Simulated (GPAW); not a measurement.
# SnO2 (R-3m): the Sn K absorption edge, part 2 of 2

Aim: the near-edge shape at the Sn K edge of SnO2 (R-3m), and what the core hole does to it.

GPAW 26.7.0; X-ray absorption from dipole matrix elements to empty bands, plane-wave PAW LDA.

So far. Step 3 (Spectrum without a core hole, Sn atom 1): Main maxima below 30 eV (height): 9.2 eV (1.56). A K edge sees empty p states on the absorber. Step 5 (Spectrum with FCH, Sn atom 1): Main maxima below 30 eV (height): 6.8 eV (1.60). 

**9. Spectrum with FCH, Sn atom 1**

Another set-up is tried: cutoff (eV) to 200.

Contents of xas.py:

```python
import numpy as np
from ase import Atoms
from ase.parallel import parprint, paropen
from gpaw import GPAW, PW, FermiDirac, Mixer, MixerDif, setup_paths
from gpaw.test import gen
setup_paths.insert(0, '.')
gen('Sn', name='fch1s', xcname='LDA', corehole=(1, 0, 1), write_xml=True)
from gpaw.mpi import world
world.barrier()

atoms = Atoms('Sn7O14',
    cell=[[4.85127923, -0.93362912, -4.80059258],
     [-3.23418615, -3.73451649, -4.80059258],
     [-1.61709308, 4.66814561, -4.80059258]],
    scaled_positions=[[0.5, 0.5, 0.5],
     [0.64285714, 0.07142857, 0.78571429],
     [0.07142857, 0.78571429, 0.64285714],
     [0.78571429, 0.64285714, 0.07142857],
     [0.21428571, 0.35714286, 0.92857143],
     [0.92857143, 0.21428571, 0.35714286],
     [0.35714286, 0.92857143, 0.21428571],
     [0.23717, 0.23717, 0.23717],
     [0.38002714, 0.80859857, 0.52288429],
     [0.80859857, 0.52288429, 0.38002714],
     [0.52288429, 0.38002714, 0.80859857],
     [0.95145571, 0.09431286, 0.66574143],
     [0.66574143, 0.95145571, 0.09431286],
     [0.09431286, 0.66574143, 0.95145571],
     [0.76283, 0.76283, 0.76283],
     [0.90568714, 0.33425857, 0.04854429],
     [0.33425857, 0.04854429, 0.90568714],
     [0.04854429, 0.90568714, 0.33425857],
     [0.47711571, 0.61997286, 0.19140143],
     [0.19140143, 0.47711571, 0.61997286],
     [0.61997286, 0.19140143, 0.47711571]],
    pbc=True)
atoms.calc = calc = GPAW(legacy_gpaw=True, mode=PW(200), xc='LDA', setups={0: 'fch1s'},
    kpts={'size': (3, 3, 3), 'gamma': True}, occupations=FermiDirac(0.02),
    charge=0, mixer=Mixer(0.1, 5, 50), maxiter=150,
    convergence={'density': 0.0001}, txt='scf.txt')
energy = atoms.get_potential_energy() + calc.get_reference_energy()
ef = calc.get_fermi_level()
out = dict(energy=energy, fermi=ef, forces=atoms.get_forces().tolist())
parprint(f'all-electron energy {energy:.4f} eV, Fermi level {ef:.4f} eV')
ev = np.array([[calc.get_eigenvalues(k, s) for k in range(len(calc.get_ibz_k_points()))] for s in range(calc.get_number_of_spins())])
out['homo'], out['lumo'], out['counts'] = ev[ev < ef].max(), ev[ev > ef].min(), sorted(set((ev < ef).sum((0, 2)).tolist()))
out['filled'] = (ev[:, 0] < ef).sum(1).tolist()

from ase.units import Ha
from gpaw.xas import dipole_matrix_elements
nb = int(calc.get_number_of_electrons() / 2) + 183
top, nb = nb, nb + 8 + nb // 12
nscf = calc.fixed_density(kpts={'size': (2, 2, 2), 'gamma': True}, nbands=nb,
    convergence={'bands': top, 'eigenstates': 1e-5}, maxiter=60, txt='nscf.txt')
cell = atoms.cell.array
ops = [cell.T @ U.T @ np.linalg.inv(cell.T) for U in nscf.wfs.kd.symmetry.op_scc]
filled = [91]  # bands filled in the ground state, by spin
E = np.arange(-6, 34, 0.1)
fwhm = np.interp(E, [4, 25], [8.49, 8.49])
Y, X, zero, highest = 0, 0, 1e9, 1e9
for spin in range(nscf.get_number_of_spins()):
    wfs = nscf.wfs
    A = dipole_matrix_elements(wfs.setups[0])
    eps = np.zeros((wfs.kd.nibzkpts, nb))
    d = np.zeros((3, A.shape[1], wfs.kd.nibzkpts, nb), complex)
    for kpt in wfs.kpt_u:
        if kpt.s == spin and 0 in kpt.P_ani:
            eps[kpt.k] = kpt.eps_n * Ha
            d[:, :, kpt.k] = (kpt.weight * wfs.nspins / 2) ** 0.5 * np.inner(A, kpt.P_ani[0])
    world.sum(eps)
    world.sum(d)
    T = np.einsum('amkn,bmkn->abkn', d, d.conj()).real
    T = sum(np.einsum('ai,ijkn,bj->abkn', R, T, R) for R in ops) / len(ops)
    empty = np.ones_like(eps, bool) & (np.arange(nb) >= filled[spin])
    zero, highest = min(zero, eps[empty].min()), min(highest, eps[:, top - 1].min())
    lines = [(eps, T, empty)] if spin == 0 else lines + [(eps, T, empty)]
for eps, T, empty in lines:
    f = np.einsum('aakn->akn', T).reshape(3, -1)
    x = eps.ravel() - zero
    w = np.interp(x, E, fwhm) / 2.35482
    g = np.exp(-0.5 * ((E[:, None] - x) / w) ** 2) / (w * (2 * np.pi) ** 0.5)
    Y = Y + (f * empty.ravel()) @ g.T
    X = X + (f * ~empty.ravel()) @ g.T
out.update(E=E.round(2).tolist(), xas=Y.tolist(), xes=X.tolist(), zero=zero, valid=highest - zero, nk=len(eps), nb=nb)
for i in range(0, len(E), 10):
    parprint(f'{E[i]:7.2f}', *(f'{v:10.3e}' for v in Y[:, i]))
import json
with paropen('out.json', 'w') as f:
    json.dump(out, f)
```

Command:

```console
$ OMP_NUM_THREADS=1 mpirun -n 4 gpaw python xas.py
```

Wall time 87 s (4 MPI ranks of Arm Neoverse V2, shared host); peak memory 0.31 GiB; 5.8 min of CPU time.

The run finished. A setting was moved off its sound value on purpose, so it serves as a test and not as the result.

The fault put into the input: the cutoff is far too low.

This run also has another mesh (2×2×2 against 3×3×3), so the 16 % r.m.s. difference can't be laid on the changed setting alone. The highest intensity below 24 eV goes from 6.8 eV (1.60) to 8.2 eV (1.53).

```csv
E (eV),first run,this run
-2.0,0.17,0.12
-0.5,0.36,0.24
1.0,0.63,0.45
2.5,0.97,0.73
4.0,1.30,1.03
5.5,1.53,1.31
7.0,1.60,1.48
8.5,1.49,1.53
10.0,1.27,1.43
11.5,1.02,1.25
13.0,0.81,1.03
14.5,0.67,0.85
16.0,0.61,0.72
17.5,0.59,0.66
19.0,0.60,0.64
20.5,0.60,0.64
22.0,0.60,0.64
23.5,0.57,0.63
25.0,0.53,0.61
26.5,0.49,0.58
28.0,0.46,0.55
29.5,0.45,0.53
31.0,0.44,0.51
```

**10. With and without the hole**

Both curves are counted from their own zero, so only the shift of weight within the empty states shows.

```csv
E (eV),no hole,FCH
-2.0,0.06,0.17
-1.0,0.11,0.28
0.0,0.19,0.44
1.0,0.30,0.63
2.0,0.44,0.86
3.0,0.61,1.09
4.0,0.81,1.30
5.0,1.02,1.47
6.0,1.22,1.58
7.0,1.39,1.60
8.0,1.50,1.54
9.0,1.55,1.43
10.0,1.54,1.27
11.0,1.46,1.10
12.0,1.34,0.95
13.0,1.20,0.81
14.0,1.06,0.71
15.0,0.93,0.64
16.0,0.84,0.61
17.0,0.77,0.59
18.0,0.74,0.59
19.0,0.72,0.60
20.0,0.72,0.60
21.0,0.72,0.60
22.0,0.71,0.60
23.0,0.71,0.58
24.0,0.69,0.56
25.0,0.67,0.53
26.0,0.64,0.51
27.0,0.61,0.48
28.0,0.58,0.46
29.0,0.55,0.45
30.0,0.52,0.44
31.0,0.50,0.44
32.0,0.47,0.44
```

With each curve scaled to its own mean, the area from −2 to 6 eV with the hole is 7.0 against 4.1, and the centre of weight from −1 to 20 eV moves by -1.5 eV, while the pattern of peaks shifts by -2.4 eV: the hole pulls the absorber's empty states down.

**11. Summary of results**

* absorber and edge: Sn K, atom 1 of the ground-state input (counted from 1)
* surroundings: 6 O at 2.13 Å (distorted octahedral, site symmetry -3m)
* highest intensity below 24 eV: 6.8 eV above the zero, height 1.60

What this shows: The Sn K edge of atom 1, with 6 O at 2.13 Å (distorted octahedral, site symmetry -3m), has its highest intensity of the first 24 eV at 6.8 eV above the zero, 1.6 times the mean level of the first 20 eV (Gaussian full width 8.49 eV). With each curve scaled to its own mean, the area from −2 to 6 eV with the hole is 7.0 against 4.1, and the centre of weight from −1 to 20 eV moves by -1.5 eV, while the pattern of peaks shifts by -2.4 eV: the hole pulls the absorber's empty states down. At the Sn K edge of atom 1 polarisation matters most near 9.0 eV, where the curves differ by 0.5 on this scale. The script folds with a Gaussian, whereas the core hole's own line is a Lorentzian, so the onset is too steep and the first peak too high. The structure is a computed Materials Project entry and may be a hypothetical form.

[Logs are printed without paths, hosts, clocks, repeated set-up lines and the standing remarks that a program may print on its own settings, such as how far it seeks lower states.]

[Hosts, paths, dates, database ids (printed as entryN), source tags and the programs' standing remarks are cut or masked in the printed files.]

[Lists of maxima count a maximum above −3 eV only where it reaches 4 % of the highest in the window and stands out from its surroundings by 2 % of it (1.5 % where it reaches 55 %); shoulders and weaker maxima are passed over, and of the rest the first, up to two pre-edge ones and the few strongest are named.]
